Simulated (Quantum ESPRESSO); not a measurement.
# Energy-loss spectra of NaI at finite momentum, part 2 of 2

What would EELS show for NaI at finite q?

Quantum ESPRESSO 7.5; DFT, PBE, plane waves with norm-conserving potentials (PseudoDojo), scalar-relativistic, Liouville-Lanczos linear response at finite momentum transfer.

So far. Step 2 (Ground state): There is a gap, 3.64 eV on this mesh (points off the mesh can give less).

### 4. Loss function, TDDFT (continued)

|q| = 0.30 Å⁻¹. The momentum lies along (1.00, 0.00, 0.00); sum at mesh points, not converged in k. Loss function −Im 1/ε(q,E), q = 0.30 Å⁻¹ against energy loss; read off at these points:

| energy loss (eV) | loss function −Im 1/ε(q,E), q = 0.30 Å⁻¹ |
| --- | --- |
| 0.0 | 0 |
| 2.0 | 0.00455 |
| 4.0 | 0.0114 |
| 6.0 | 0.0313 |
| 8.0 | 0.294 |
| 10.0 | 0.538 |
| 12.0 | 0.855 |
| 14.0 | 1.30 |
| 15.4 | 1.45 |
| 16.0 | 1.41 |
| 18.0 | 0.966 |
| 20.0 | 0.589 |
| 22.0 | 0.394 |
| 24.0 | 0.297 |
| 26.0 | 0.242 |
| 28.0 | 0.202 |
| 30.0 | 0.168 |
| 32.0 | 0.141 |
| 34.0 | 0.121 |
| 36.0 | 0.105 |
| 38.0 | 0.0920 |
| 40.0 | 0.0795 |

The loss function −Im 1/ε(q,E), q = 0.30 Å⁻¹ has its highest peak at 15.4 eV.

### 5. Loss function, RPA

File eels.in:

```
&lr_input
  prefix = 'x'
  outdir = './tmp'
  restart = .false.
/
&lr_control
  calculator = 'lanczos'
  itermax = 300
  q1 = 0.21853
  q2 = 0.0
  q3 = 0.0
  approximation = 'RPA_with_CLFE'
  pseudo_hermitian = .true.
/
```

File spectrum.in:

```
&lr_input
  prefix = 'x'
  outdir = './tmp'
  eels = .true.
  itermax0 = 300
  itermax = 20000
  extrapolation = 'osc'
  epsil = 0.02205
  units = 1
  start = 0.0
  end = 40
  increment = 0.08
/
```

Launch:

```bash
mpirun -n 4 turbo_eels.x -nk 4 -in eels.in
turbo_spectrum.x -in spectrum.in
```

The program printed:

```text
[banner, memory and clock lines left out]

     IMPORTANT: XC functional enforced from input :
     Exchange-correlation= PBE
                           (   1   4   3   4   0   0   0)
     Any further DFT definition will be discarded

     G-vector sticks info

     I. Timrov, N. Vast, R. Gebauer, and S. Baroni,
     Electron energy loss and inelastic x-ray scattering cross sections
     from time-dependent density-functional perturbation theory
     Phys. Rev. B 88, 064301 (2013); ibid. 91, 139901 (2015).

     I. Timrov, N. Vast, R. Gebauer, and S. Baroni,
[...]
Lanczos iteration:    299
     alpha(00000299)=  0.000000
     beta (00000299)= 46.501372
     gamma(00000299)= 46.501372
     z1=       1  0.000000000000000E+00  0.000000000000000E+00

     Lanczos iteration:    300
     alpha(00000300)=  0.000000
     beta (00000300)= 47.174615
     gamma(00000300)= 47.174615
     z1=       1 -0.680587854132147E-02 -0.838133706695023E-14
     End of Lanczos iterations

     Finished linear response calculation...

                                        0.00s GPU  (     150 calls)
                                        0.00s GPU  (    1800 calls)

     US routines

     EELS routines
                                        0.00s GPU  (     150 calls)
```

The job ended after 8.1 min (4 MPI ranks of Arm Neoverse N1, shared host; peak memory 0.22 GiB; 32 min of CPU time).

This step gave:

* f-sum rule violated by: 46.24 %
* centre of weight of the strongest loss peak in the window: 15.42 eV

|q| = 0.30 Å⁻¹. The momentum lies along (1.00, 0.00, 0.00); sum at mesh points, not converged in k. The loss function −Im 1/ε(q,E), q = 0.30 Å⁻¹ by energy loss; read off at these points:

| energy loss (eV) | loss function −Im 1/ε(q,E), q = 0.30 Å⁻¹ |
| --- | --- |
| 0.0 | 0 |
| 1.0 | 0.00203 |
| 2.0 | 0.00426 |
| 3.0 | 0.00697 |
| 4.0 | 0.0107 |
| 5.0 | 0.0165 |
| 6.0 | 0.0287 |
| 7.0 | 0.0847 |
| 8.0 | 0.287 |
| 9.0 | 0.422 |
| 10.0 | 0.538 |
| 11.0 | 0.661 |
| 12.0 | 0.800 |
| 13.0 | 0.953 |
| 14.0 | 1.10 |
| 15.0 | 1.19 |
| 15.5 | 1.21 |
| 16.0 | 1.19 |
| 17.0 | 1.09 |
| 18.0 | 0.936 |
| 19.0 | 0.773 |
| 20.0 | 0.633 |
| 21.0 | 0.523 |
| 22.0 | 0.44 |
| 23.0 | 0.379 |
| 24.0 | 0.334 |
| 25.0 | 0.299 |
| 26.0 | 0.272 |
| 27.0 | 0.250 |
| 28.0 | 0.229 |
| 29.0 | 0.211 |
| 30.0 | 0.193 |
| 31.0 | 0.177 |
| 32.0 | 0.161 |
| 33.0 | 0.148 |
| 34.0 | 0.135 |
| 35.0 | 0.123 |
| 36.0 | 0.113 |
| 37.0 | 0.103 |
| 38.0 | 0.0938 |
| 39.0 | 0.0853 |
| 40.0 | 0.0775 |

The centre of weight of the strongest loss peak goes from 15.3 to 15.4 eV, at about the same cost.

### 6. What came out

* centre of weight of the strongest loss peak in the window (loss function, TDDFT, q = 0.30 per Å): 15.3 eV
* centre of weight of the strongest loss peak in the window (loss function, RPA, q = 0.30 per Å): 15.4 eV

What this shows: The centre of weight of the loss peak moves in “loss function, RPA” (+1 %). At q = 0.30 Å⁻¹ the loss function has distinct maxima near 15.3 eV. Heights and fine structure depend on the k-mesh and the broadening typed, and on the length of the Lanczos chain. Spin-orbit coupling is left out although heavy atoms are present. The window ends at 40 eV, and stronger loss can lie above it. Excitons are missing, and the PBE gap shifts the onset of loss.

[Machine, clock, banner and «Message from routine» lines are left out of the logs.]

[Logs are printed without paths, hosts, clocks, repeated set-up lines and the standing remarks that a program may print on its own settings, such as how far it seeks lower states.]

[Hosts, paths, dates, database ids (printed as entryN), source tags and the programs' standing remarks are cut or masked in the printed files.]
